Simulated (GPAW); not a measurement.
# KCl (Fm-3m): refractive index against wavelength

The refractive index of KCl (Fm-3m) below the direct gap (5.19 eV on the mesh) is read from one computed spectrum, n = √(Re ε).

It takes space group Fm-3m (No. 225, cubic). Conventional cell: a = 6.293 Å, b = 6.293 Å, c = 6.293 Å, α = 90.00°, β = 90.00°, γ = 90.00°. K on site a is surrounded by 6 Cl at 3.15 Å. Cl on site b is surrounded by 6 K at 3.15 Å.

Method: GPAW 26.7.0, PBE, RPA, k-mesh 10×10×10, local fields up to 50 eV, Lorentzian half width 0.15 eV.

Launch of the response step: `OMP_NUM_THREADS=1 python df.py`. The run took 1.9 min, its band step included, on 1 thread of Arm Neoverse V2, on a shared host.

| wavelength (nm) | photon energy E (eV) | n |
| --- | --- | --- |
| 850 | 1.459 | 1.4809 |
| 700 | 1.771 | 1.4853 |
| 633 | 1.959 | 1.4884 |
| 532 | 2.331 | 1.4957 |
| 450 | 2.755 | 1.5063 |
| 405 | 3.061 | 1.5157 |
| 365 | 3.397 | ? |

In the single-oscillator model n² − 1 = E₀E_d/(E₀² − E²), so 1/(n² − 1) = E₀/E_d − E²/(E₀E_d) is linear in E².

Working, on the rows shown:

| x = E² (eV²) | y = 1/(n² − 1) |
| --- | --- |
| 2.12762 | 0.838177 |
| 3.13716 | 0.829108 |
| 3.83641 | 0.822819 |
| 5.43137 | 0.80833 |
| 7.59115 | 0.78806 |
| 9.37179 | 0.770804 |

Means: x̄ = 5.2493, ȳ = 0.80955. Σ(x − x̄)(y − ȳ) = -0.3597, Σ(x − x̄)² = 38.71. Slope = -0.3597 / 38.71 = -0.009291; intercept = ȳ − slope · x̄ = 0.85832. Turned back into n, the line misses the rows shown by at most 0.00025.

Q: What does the fit predict for the withheld row, and how well does it do?

A: At x = 11.538 the line gives y = 0.75112, that is 1.5269. The run gave 1.5281, so the extrapolation is off by 0.0012, 3 % of the range in the table.

Refitted with all rows, the slope is -0.009447 and the intercept 0.85898. These give E₀ = √(intercept/−slope) = 9.54 eV and E_d = E₀/intercept = 11.1 eV; E₀ is 1.8 times the direct gap. The electronic limit at long wavelengths, without lattice vibrations, is n = √(1 + 1/intercept) = 1.471. Excitons are left out; PBE gaps are as a rule too small. The values come from a sum over the points of one k-mesh and carry its error, which grows as the direct gap shrinks.
